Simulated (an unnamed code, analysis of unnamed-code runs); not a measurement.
# Charge state +2 of Al_i (6-fold void) in AlAs (F-43m), part 2 of 2

Wanted: the geometry of Al_i (6-fold void) at charge +2 in AlAs (F-43m), and the states that it brings. We take a cell of 54 host atoms with 1 Al put in.

unnamed code; plane-wave PAW DFT, PBE; relaxation and single points of a defect supercell at fixed charge in a uniform background.

So far: Set-up; Relaxing the atoms, PBE.

### Step 3. Levels and charges at this geometry

Level of this step: plane-wave PAW DFT, PBE; single point of a charged defect supercell on the structure relaxed with PBE; PAW set soft_1 (unnamed code).

Defect states can disperse in a cell of this size, so the energy is taken again at a 2×2×2 shifted mesh, on the relaxed structure. This run also reports how far each state near the gap is spread, and the spin density at the nuclei.

The sampling is now a 2×2×2 shifted mesh.

Input file qp2_M1.point/input.yaml:

```yaml
crystal:
  checkpoint: "../qp2_M1.relax_smeared.run"
  host: checkpoint
total_charge: 2
basis:
  ecutwfc: 420
  xc_grid: 2
hamiltonian:
  xc: pbe
  pseudopotentials: { kind: paw, paw: { folder: soft_1 } }
kpoints:
  mp_grid: { grid: [2, 2, 2], shift: [0.5, 0.5, 0.5] }
magnetization:
  spin_polarized: true
  initial_magnetization: 1
  spin_locking: { lock_magnetization: hard }
scf:
  occupations: { method: fermi_dirac, width: 0.01 }
  max_iter: 100
output:
  forces: true
  eigenvalues: true
  charged_corrections:
    epsilon: 9.51
    static_epsilon: 11.54
    defect_position: [0.208333, 0.208333, 0.708333]
  eigenstates: { localisation: true }
  populations: true
  efg: {}
  band_densities: [{ bands: [v1, v1] }, { bands: [c1, c1] }]
  write_density: true
  write_potential: true
  volumetric_format: npy
checkpoint:
  read: "../qp2_M1.relax_smeared.run"
  write: "../qp2_M1.point.run"
  compress: false
  write_wavefunctions: false
  write_every: 100000
```

On the command line:

```sh
$ dft run input.yaml --threads 4 --pin off --max-ram 11304MiB --backend cpu --events-out ev --progress --plain --runs-dir out
```

Numbers of over 12 decimals in the logs are rounded to 6 here.

The log of the run:

```text
[...]
crystal.checkpoint: the structure is that of <dir>, a `relax` run, at its step 9: its result, under pbe at a charge of 2 e; 55 atoms read, 0 with a starting moment; crystal.structure_sha256 for this input is
[...]
Crystal: 55 atoms, lattice volume = 1268.332 Å³
Basis set: ecut = 420 eV, 24933 PW (Γ), exchange–correlation on 180×180×180 points (8 copies of the dense FFT grid, shifted against one another)
Bands: 299, of which v1, the nominal top of the filled ones, is band 244 counted from 1 (243 counted from 0)
Symmetry: 1 space group operations
[...]
k-points: 4 of 8 (time reversal used)
[...]
Stability of the state it starts from, as read at its close in the collinear treatment: not read negative (Ritz values of 1 − χ₀K, real part plus size of imaginary part, from 1.0 to 1.2, by its mixing steps under no symmetry); [...]
Starting moments: Σ|m| = 1 μB on 55 of 55 sites; this step starts from the density that it was given
[...]
iter 1 solved again at ethr=1.16e-4 eV; its pass at ethr=3.10e-3 eV (dr2=5.66e-1 eV) is discarded
[...]
SCF iter   9: F=-146203.154227 eV  HF=-146203.154227 eV  |F-HF|=1.31e-8  |Δ(HF+E_count)|=   4.16e-9  Δρ=3.89e-7 (↑3.89e-7 ↓3.82e-7)  dr2=1.22e-8  dr2_m=3.84e-11  M=1.000 μB ∫|m|=1.045 μB  ethr=1.28e-11  ⟨swp⟩=8.0  Hψ=13856  notcnv=0
SCF 1 converged in 9 iterations: F = -146203.154227 eV  dr2 = 1.22e-8
[...]
SCF converged after 9 iterations
[...]
Magnetization: 1.0000 μB (244.0000 up, 243.0000 down)
Absolute magnetization: 1.0460 μB (∫|ρ↑−ρ↓|, with the PAW one-centre terms)
[...]
Per-site moments (μB) at R_I (Å): [(0.00479826, 1.014783), (0.000160856, 1.014751), (-6.472590846358523e-5, 1.018003), [... 52 left out ...]
Free energy (F): -146203.154227 eV
[...]
Internal energy: -146203.154227 eV  (E = F + TS)
E sigma→0 (E₀):  -146203.154227 eV
Fermi energy:    6.445892 (↑ 7.044822, ↓ 6.083224) eV
[...]
--- Forces (eV/Å), atoms counted from 1 ---
  atom   1  Al    -0.03990876    -0.04009067     0.05532866
  atom   2  As     0.00245304     0.00281937     0.00631059
  [... 3 atoms left out ...]
  atom   6  As     0.00938970     0.01190016    -0.30151743
  [... 3 atoms left out ...]
  atom  10  As    -0.04174184    -0.21917637     0.05372085
  atom  11  Al     0.11349308    -0.10217031    -0.11995348
  atom  12  As     0.31134956     0.00860567    -0.00097076
  [... 9 atoms left out ...]
  atom  22  As    -0.21998065    -0.04087829     0.05246274
  atom  23  Al    -0.10222212     0.11262471    -0.11966578
  atom  24  As     0.00739475     0.30688882    -0.00327294
  [... 3 atoms left out ...]
  atom  28  As    -0.04370389    -0.04421560     0.23198263
  atom  29  Al     0.11213947     0.11103550     0.09510390
  [... 25 atoms left out ...]
  atom  55  Al    -0.02214976    -0.02086124     0.01463027
  max |Σ_I F_I| component: 6.75e-6 eV/Å
--- PAW observables at the nuclei: V_zz in 10²¹ V/m², potentials from the cell's mean, atoms counted from 1 ---
  [... 10 lines on atoms farther from the defect left out ...]
  atom   6  As V_zz =    +6.706405   η = 0.6493   by run symmetry: allowed
            electrostatic potential = -4512.724594 V   contact ρ = 241352.759276 e/Å³   contact ρ_s (e/Å³): all electrons +0.290494, valence +0.290675
  [... 6 lines on atoms farther from the defect left out ...]
  atom  10  As V_zz =    +6.553196   η = 0.6018   by run symmetry: allowed
[...]
atom  11  Al V_zz =    -2.701005   η = 0.1311   by run symmetry: allowed
[...]
atom  12  As V_zz =    +6.691115   η = 0.8064   by run symmetry: allowed
[...]
atom  22  As V_zz =    +6.549011   η = 0.6005   by run symmetry: allowed
[...]
atom  23  Al V_zz =    -2.697755   η = 0.1302   by run symmetry: allowed
[...]
atom  24  As V_zz =    +6.692326   η = 0.8052   by run symmetry: allowed
[...]
atom  28  As V_zz =    +6.580517   η = 0.7512   by run symmetry: allowed
[...]
atom  29  Al V_zz =    -2.609519   η = 0.1227   by run symmetry: allowed
[...]
atom  55  Al V_zz =    +0.063927   η = 0.7845   by run symmetry: allowed
[...]
--- Charged-cell corrections in eV (Makov–Payne, q = +2.000 e, ε = 9.510 of the electrons, 11.540 with the ions) ---
[...]
E_corr1          = +0.808034  (monopole, q²α_M/2εL)
  F Makov-Payne    = n/a  (the rows are of the electrons' constant alone; dft place-levels tells what screens the charge)
[...]
--- Band table (eV; the first three rows and the last of 8) ---
[...]
[... further k-points left out ...]
--- Löwdin populations: 55 sites ---
  site symbol       q [e]    m [muB]
     0     Al      2.5998     0.0145
     1     As     15.3039     0.0016
  [... 3 atoms left out ...]
     5     As     15.2411     0.0239
  [... 3 atoms left out ...]
     9     As     15.2428     0.0253
    10     Al      2.6178     0.0256
    11     As     15.2417     0.0244
  [... 9 atoms left out ...]
    21     As     15.2428     0.0254
    22     Al      2.6179     0.0256
    23     As     15.2417     0.0244
  [... 3 atoms left out ...]
    27     As     15.2434     0.0260
    28     Al      2.6178     0.0220
  [... 25 atoms left out ...]
    54     Al      2.6289     0.3524
  spilling = 0.003014 (of n_electrons = 487.000000)
--- Band densities, each state counted as filled ---
  window                                       electrons  max residual (eV)  cut levels
  bands: [v1, v1]                    1.000000 + 1.000000             4.2e-4           0
  bands: [c1, c1]                    1.000000 + 1.000000             5.0e-4           0
```

It took 4.6 min on 4 threads of Arm Neoverse V2, shared host; peak memory 7.2 GiB.

Reading the cycles: dr2 is the Hartree energy of the density residual (eV), the measure of convergence; HF is the Harris–Foulkes estimate of the energy, which meets the free energy F at convergence.

Under PBE at a 2×2×2 shifted mesh the largest force component on this structure is 0.31 eV/Å, so it isn't at rest in these settings.

From eigenstates.tsv, first k-point; energies on the run's zero. The participation number counts the atoms that a state is spread over, of 55; bands count from 0.

| spin | band | energy (eV) | occupation | participation | largest share on | share |
| --- | --- | --- | --- | --- | --- | --- |
| down | 237 | 5.220 | 1.00 | 37.4 | As16 | 0.05 |
| down | 238 | 5.266 | 1.00 | 38.7 | As8 | 0.04 |
| down | 239 | 5.397 | 1.00 | 44.7 | As40 | 0.03 |
| down | 240 | 5.399 | 1.00 | 44.7 | As54 | 0.03 |
| down | 241 | 5.785 | 1.00 | 41.2 | As50 | 0.04 |
| down | 242 | 5.785 | 1.00 | 41.0 | As50 | 0.04 |
| down | 243 | 6.375 | 0.00 | 13.3 | Al55 | 0.24 |
| down | 244 | 7.644 | 0.00 | 28.3 | Al55 | 0.10 |
| down | 245 | 7.812 | 0.00 | 46.9 | Al11 | 0.04 |
| down | 246 | 7.825 | 0.00 | 47.3 | Al27 | 0.04 |
| down | 247 | 7.974 | 0.00 | 42.6 | Al11 | 0.04 |
| up | 238 | 5.258 | 1.00 | 38.5 | As8 | 0.04 |
| up | 239 | 5.388 | 1.00 | 44.4 | As40 | 0.03 |
| up | 240 | 5.389 | 1.00 | 44.5 | As54 | 0.03 |
| up | 241 | 5.776 | 1.00 | 40.7 | As50 | 0.04 |
| up | 242 | 5.776 | 1.00 | 40.5 | As50 | 0.05 |
| up | 243 | 6.182 | 1.00 | 13.7 | Al55 | 0.23 |
| up | 244 | 7.564 | 0.00 | 25.7 | Al55 | 0.12 |
| up | 245 | 7.772 | 0.00 | 45.0 | Al55 | 0.04 |
| up | 246 | 7.784 | 0.00 | 45.8 | Al27 | 0.04 |
| up | 247 | 7.939 | 0.00 | 39.9 | Al11 | 0.05 |
| up | 248 | 7.970 | 0.00 | 37.0 | Al27 | 0.06 |

Valence electrons by atom (Löwdin), nearest atoms first, with the excess over far atoms of the same element, which can also hold differences between inequivalent host sites (the log counts sites from 0):

| atom | distance from the centre (Å) | electrons | excess |
| --- | --- | --- | --- |
| Al55 | 1.16 | 2.629 | 0.035 |
| As12 | 2.33 | 15.242 | -0.056 |
| As24 | 2.33 | 15.242 | -0.056 |
| As6 | 2.34 | 15.241 | -0.057 |
| Al29 | 2.54 | 2.618 | 0.024 |
| Al11 | 2.55 | 2.618 | 0.024 |
| Al23 | 2.55 | 2.618 | 0.024 |
| As28 | 3.66 | 15.243 | -0.055 |

The largest moments in the atoms' spheres: Al55 0.20, As28 0.02, As12 0.02, As24 0.02, As22 0.02, As10 0.02 μB.

Contact couplings A = (2/3) μ0 ge μB gN μN ρs / (2S h), for each element's most abundant magnetic isotope:

| atom | isotope | distance from the centre (Å) | contact spin density (e/Å³) | A (MHz) |
| --- | --- | --- | --- | --- |
| Al55 | 27Al | 1.16 | 9.23 | 1594.1 |
| Al11 | 27Al | 2.55 | 0.518 | 89.5 |
| Al23 | 27Al | 2.55 | 0.518 | 89.4 |
| Al27 | 27Al | 3.82 | 0.477 | 82.4 |
| Al29 | 27Al | 2.54 | 0.449 | 77.6 |
| As26 | 75As | 6.24 | 0.513 | 58.4 |
| As36 | 75As | 4.82 | 0.422 | 48.0 |
| As48 | 75As | 4.81 | 0.421 | 47.9 |
| As30 | 75As | 4.80 | 0.378 | 43.0 |
| As28 | 75As | 3.66 | 0.345 | 39.3 |

Spin density in the ab plane at fractional z = 0.708, through the centre, with atoms of Al and As within 0.45 Å of it.

Ten even steps from '0' (-0.08 × 1e-2 e/Å³) to '9' (1.58 × 1e-2 e/Å³), each cell a mean:
```
1111001233212331000121100000000000
0011000011100111000011100000000000
0000000000001000000000000000000000
0000000000012321000000000000000000
0000000000012453200000000000000000
0000000000001222100000000000000000
0000000000000000000000000000000000
0000100000000000000000000000000000
1110000000000111111111000000000111
2211000000000111111111100000000112
2221000000000011110111100000000001
0110000000000001111011100000000000
0000001000012200111111100122100000
3321233221013431001111100124310012
4443344442101353100011100024420013
3211001122100112210000000012210002
1100011000111100000000000000000012
3100256530013320000000000000000123
4310269973003431000000000000000013
2431026985102442000000000000000001
0133101343101331000000000000000000
0001231000002321001110001000100011
2210134210013431002221000000000012
2320013442123431001221000000000001
```
Columns run along a (12.2 Å), rows up along b (12.2 Å). Atoms in or near the plane, at fractional coordinates: Al at (0.00, 0.00), As at (0.09, 0.08), Al at (0.98, 0.34), As at (0.09, 0.41), Al at (0.00, 0.67), As at (0.08, 0.75), Al at (0.34, 0.98), As at (0.41, 0.08), Al at (0.34, 0.34), Al at (0.33, 0.67), Al at (0.67, 0.00), As at (0.75, 0.08), Al at (0.67, 0.33), Al at (0.67, 0.67) and more.

Electrostatic potential energy in the ab plane at fractional z = 0.708, through the centre, with atoms of Al and As within 0.45 Å of it. With pseudopotentials it is smooth inside the atoms' cores, unlike the true potential.

Ten even steps from '0' (-11 eV) to '9' (10 eV), each cell a mean:
```
3047888850473168888721430588887403
0037999984122048999974100479999851
5567999998642358999998755689999987
6335799999975457899999853358999998
4022168999972001589999730212799998
6148406777773054147777750682177777
4522203631145213116521254121055212
1255336620322552236402313643465113
3037888851241278888721430588887403
0037999986210268999974101479999852
6567999999865578999998755689999987
6335799999974235899999742368999998
4012168999872021279999611213899998
6149505775664056127777731650376567
5413302640013411015522353110153012
1364225640462265457402214654663155
2157777872153048888721430588986225
0157877787410147999973100479999731
6667876678876578999998655689999987
6323677777763236899999853368999998
4023147888850231489999730212799998
6149605777762297147777750682178777
5522202653355212026521354121056312
1365335630112553357501214643465113
```
Columns run along a (12.2 Å; values clipped at the 3rd and 97th percentile), rows up along b (12.2 Å). Atoms in or near the plane, at fractional coordinates: Al at (0.00, 0.00), As at (0.09, 0.08), Al at (0.98, 0.34), As at (0.09, 0.41), Al at (0.00, 0.67), As at (0.08, 0.75), Al at (0.34, 0.98), As at (0.41, 0.08), Al at (0.34, 0.34), Al at (0.33, 0.67), Al at (0.67, 0.00), As at (0.75, 0.08), Al at (0.67, 0.33), Al at (0.67, 0.67) and more.

Valence density in the ab plane at fractional z = 0.708, through the centre, with atoms of Al and As within 0.45 Å of it. It is the smooth field of the valence electrons, not physical close to the nuclei.

Ten steps, logarithmic in the rise over the least value, from '0' (0.03 × 1e0 e/Å³) to '9' (8.40 × 1e0 e/Å³), each cell a mean:
```
1122222222101222222221112222222211
2221100011211221000112222211000112
3332100001233321000001233321000012
3443210000133433100001234432100012
3566532101134554321001245764311012
3589853211234688542212235897432112
3457754322223467643322234576443222
2333433332112334443321123334333211
1222222222111222222221112222222211
2221100011222221100112222211000112
3332100001233321000011233221000012
3443210000134443210001344432100012
3566432101134576421011346754211012
3589853221234588643212346885432112
3457754322223456544322234565433212
2333443332112333333321123333333211
1222222222111222222221112222222211
2222211112222221000112222210001122
3332211112233321000001233321000012
3444321112234443200001234432100012
3577532212234775321001245764310012
3589853222234799642111235897432112
3356754322223467543222234576443222
2233443332122334433321123344333211
```
Columns run along a (12.2 Å), rows up along b (12.2 Å). Atoms in or near the plane, at fractional coordinates: Al at (0.00, 0.00), As at (0.09, 0.08), Al at (0.98, 0.34), As at (0.09, 0.41), Al at (0.00, 0.67), As at (0.08, 0.75), Al at (0.34, 0.98), As at (0.41, 0.08), Al at (0.34, 0.34), Al at (0.33, 0.67), Al at (0.67, 0.00), As at (0.75, 0.08), Al at (0.67, 0.33), Al at (0.67, 0.67) and more.

### Step 4. One more run at this charge

The same structure is run with another model, to see what that does to the forces and levels; the change is named below.

Input file qp2_M1.try0/input.yaml:

```yaml
crystal:
  lattice:
    - [0.0, 8.59147359, 8.59147359]
    - [8.59147359, 0.0, 8.59147359]
    - [8.59147359, 8.59147359, 0.0]
  atoms:
    - { symbol: Al, position: [-0.00133674, -0.0020322, 0.00563716] }
    - { symbol: As, position: [0.08195975, 0.08120732, 0.08707515] }
[... 3 atom lines left out ...]
    - { symbol: As, position: [0.08518972, 0.08454464, 0.74963962] }
    - { symbol: Al, position: [-0.00133727, 0.32917349, 0.00565624] }
[... 2 atom lines left out ...]
    - { symbol: As, position: [0.0826271, 0.41304951, 0.42274737] }
    - { symbol: Al, position: [-0.02059505, 0.33850533, 0.67503264] }
    - { symbol: As, position: [0.08523546, 0.41208741, 0.74963283] }
[... 6 atom lines left out ...]
    - { symbol: Al, position: [0.32993996, -0.00208298, 0.0056798] }
[... 2 atom lines left out ...]
    - { symbol: As, position: [0.41373568, 0.08196962, 0.42275001] }
    - { symbol: Al, position: [0.33919237, -0.02119803, 0.67504866] }
    - { symbol: As, position: [0.41288357, 0.08449107, 0.74968866] }
[... 3 atom lines left out ...]
    - { symbol: As, position: [0.41367996, 0.41294941, 0.42285589] }
    - { symbol: Al, position: [0.3392462, 0.33845309, 0.67515844] }
[... 25 atom lines left out ...]
    - { symbol: Al, position: [0.24717269, 0.24658263, 0.59135935] }
  host:
    repeats: [3, 3, 3]
    atoms:
      - { symbol: Al, position: [0.0, 0.0, 0.0] }
      - { symbol: As, position: [0.25, 0.25, 0.25] }
total_charge: 2
basis:
  ecutwfc: 420
  xc_grid: 2
  ecutrho_ratio: 4
hamiltonian:
  xc: rpbe
  pseudopotentials: { kind: paw, paw: { folder: soft_1 } }
kpoints:
  mp_grid: { grid: [1, 1, 1] }
magnetization:
  spin_polarized: true
  initial_magnetization: 1
  spin_locking: { lock_magnetization: hard }
scf:
  occupations: { method: fermi_dirac, width: 0.01 }
  max_iter: 100
output:
  forces: true
  eigenvalues: true
  charged_corrections:
    epsilon: 9.51
    static_epsilon: 11.54
    defect_position: [0.208333, 0.208333, 0.708333]
```

The log of the run:

```text
[...]
Crystal: 55 atoms, lattice volume = 1268.332 Å³
Basis set: ecut = 420 eV, 24933 PW (Γ), exchange–correlation on 180×180×180 points (8 copies of the dense FFT grid, shifted against one another)
Bands: 299, of which v1, the nominal top of the filled ones, is band 244 counted from 1 (243 counted from 0)
Symmetry: 1 space group operations
[...]
k-points: 1
[...]
Starting moments: Σ|m| = 1 μB on 55 of 55 sites
[...]
SCF iter   1: F=—  HF=-146442.546103 eV  |F-HF|=—  |Δ(HF+E_count)|=         —  Δρ=2.21e-2 (↑2.15e-2 ↓2.21e-2)  dr2=3.91e1  dr2_m=3.20e-2  M=1.000 μB ∫|m|=1.016 μB  β_m=0.30  ethr=3.10e-3  ⟨swp⟩=6.0  Hψ=2250  notcnv=0  defer=23
[...]
SCF iter  11: F=-146433.357061 eV  HF=-146433.357061 eV  |F-HF|=6.04e-8  |Δ(HF+E_count)|=   9.16e-7  Δρ=4.93e-7 (↑4.93e-7 ↓4.90e-7)  dr2=2.66e-8  dr2_m=4.72e-12  M=1.000 μB ∫|m|=1.136 μB  ethr=2.05e-11  ⟨swp⟩=13.5  Hψ=2792  notcnv=0
SCF 1 converged in 11 iterations: F = -146433.357061 eV  dr2 = 2.66e-8
[...]
SCF converged after 11 iterations
[...]
Magnetization: 1.0000 μB (244.0000 up, 243.0000 down)
Absolute magnetization: 1.1412 μB (∫|ρ↑−ρ↓|, with the PAW one-centre terms)
[...]
Per-site moments (μB) at R_I (Å): [(0.00786358, 1.014783), (4.281970843748443e-5, 1.014751), (0.0024534, 1.018003), [... 52 left out ...]
Free energy (F): -146433.357061 eV
[...]
Internal energy: -146433.357059 eV  (E = F + TS)
E sigma→0 (E₀):  -146433.357060 eV
Entropy (-TS):   -0.000001 eV (-0.000 meV/atom)
Fermi energy:    6.194365 (↑ 6.928388, ↓ 6.191527) eV
[...]
--- Forces (eV/Å), atoms counted from 1 ---
  atom   1  Al    -0.00297887    -0.00300433     0.00479583
  atom   2  As    -0.00054643    -0.00030027     0.00044395
  [... 3 atoms left out ...]
  atom   6  As     0.00228006     0.00327160    -0.03099592
  [... 3 atoms left out ...]
  atom  10  As    -0.01148896    -0.00491874     0.01115991
  atom  11  Al     0.01230179    -0.00840061    -0.01250256
  atom  12  As     0.03118433     0.00367640    -0.00230729
  [... 9 atoms left out ...]
  atom  22  As    -0.00578473    -0.01127239     0.01049828
  atom  23  Al    -0.00903809     0.01177444    -0.01222923
  atom  24  As     0.00325669     0.02855846    -0.00384699
  [... 3 atoms left out ...]
  atom  28  As    -0.01084553    -0.01138335     0.00666978
  atom  29  Al     0.01238296     0.01168150     0.00940452
  [... 25 atoms left out ...]
  atom  55  Al    -0.00437992    -0.00357460     0.00401124
  max |Σ_I F_I| component: 1.24e-6 eV/Å
[...]
E_corr1          = +0.808034  (monopole, q²α_M/2εL)
[...]
--- Band table (eV) ---
[...]
```

Elapsed: 27 s, on 4 threads; peak memory 2.4 GiB.

The change under test: basis.ecutrho_ratio = 4 and hamiltonian.xc = "rpbe" (was "pbe"). Keys that steer the run, such as step limits, occupations and the start, can differ too, as the input shows.

With another functional, other potentials or another cell content the total energies don't compare. The largest force component is 0.031 eV/Å, against 0.006 at the end of the first run.

From the caveats of place-levels on the PBE run of this state at a 2×2×2 shifted mesh, each cut to its opening words:

- charge +2 (1 μB): it parts from the run at its places by a charge that spreads by about 2.4 Å along one vector (1.7 Å or more is wide), by its potential at epsilon 9.51, taken [...]
- charge +2 (1 μB): the host's ions (past the first shell or, of a walk that freed a part, those that it held) aren't shown at rest: they stand up to 0.124 Å off their sites, 1.08 [...]
- charge +2 (1 μB): its moments are held at its close (magnetization.spin_locking), by a field of 0.071 eV a Bohr magneton, and its energy and levels are of the state that this [...]

### Step 5. Outcome

| Property | Result |
| --- | --- |
| charge | +2 |
| total moment | 1.00 μB, locked in the input |
| energy gained in the first finished relaxation of this state as set up | 2.61 eV, from the start as set up |
| largest displacement from the places given at the start | 1.17 Å |
| neighbours of Al55 | Al 2.66, Al 2.66, Al 2.66, Al 2.66, As 2.78, As 2.78, As 2.78 Å |
| correction by place-levels, image charge and alignment (PBE) | 0.90 eV |
| states at the filling edge | highest filled above lowest empty |

What this shows: At charge +2 the cell relaxes by 2.61 eV from its start (a figure that depends in part on that start) in its first finished relaxation; after the last one (PBE) atoms stand up to 1.17 Å from the places given at the start. place-levels (PBE) holds charge +2 at 1 μB, and puts (+2/+1) at 0.23 eV above the valence top, with a gap of 1.50 eV. The energy fell by 2.610 eV from the randomly displaced start; against the sites as typed, Al55 ends farthest off, by 1.17 Å, once the mean shift is taken out. Al55 ends 1.16 Å from where it was put, so the defect's name tells the start alone. Against a neutral run at the same places, place-levels reads the difference in charge as wide (2.43 Å where it is widest against the cell, wide from 1.72 Å); the carrier so read can be that of either run. Under PBE at a 2×2×2 shifted mesh, the highest filled level lies above the lowest empty one, over k-points or spin channels, under a smearing of 0.01 eV. What this leaves open: PBE makes the gap too small and tends to spread out bound carriers; force components of up to 0.31 eV/Å remain in a run at the final settings.

[Logs are printed without paths, hosts, clocks, repeated set-up lines and the standing remarks that a program may print on its own settings, such as how far it seeks lower states.]

[Hosts, paths, dates, database ids (printed as entryN), source tags and the programs' standing remarks are cut or masked in the printed files.]

[A defect's name tells the site on which it was built; relaxed atoms can leave that site.]

[For some hosts the program warned that the k-mesh of the response run may be too coarse for force constants and the static dielectric constant; such warnings are not shown here.]
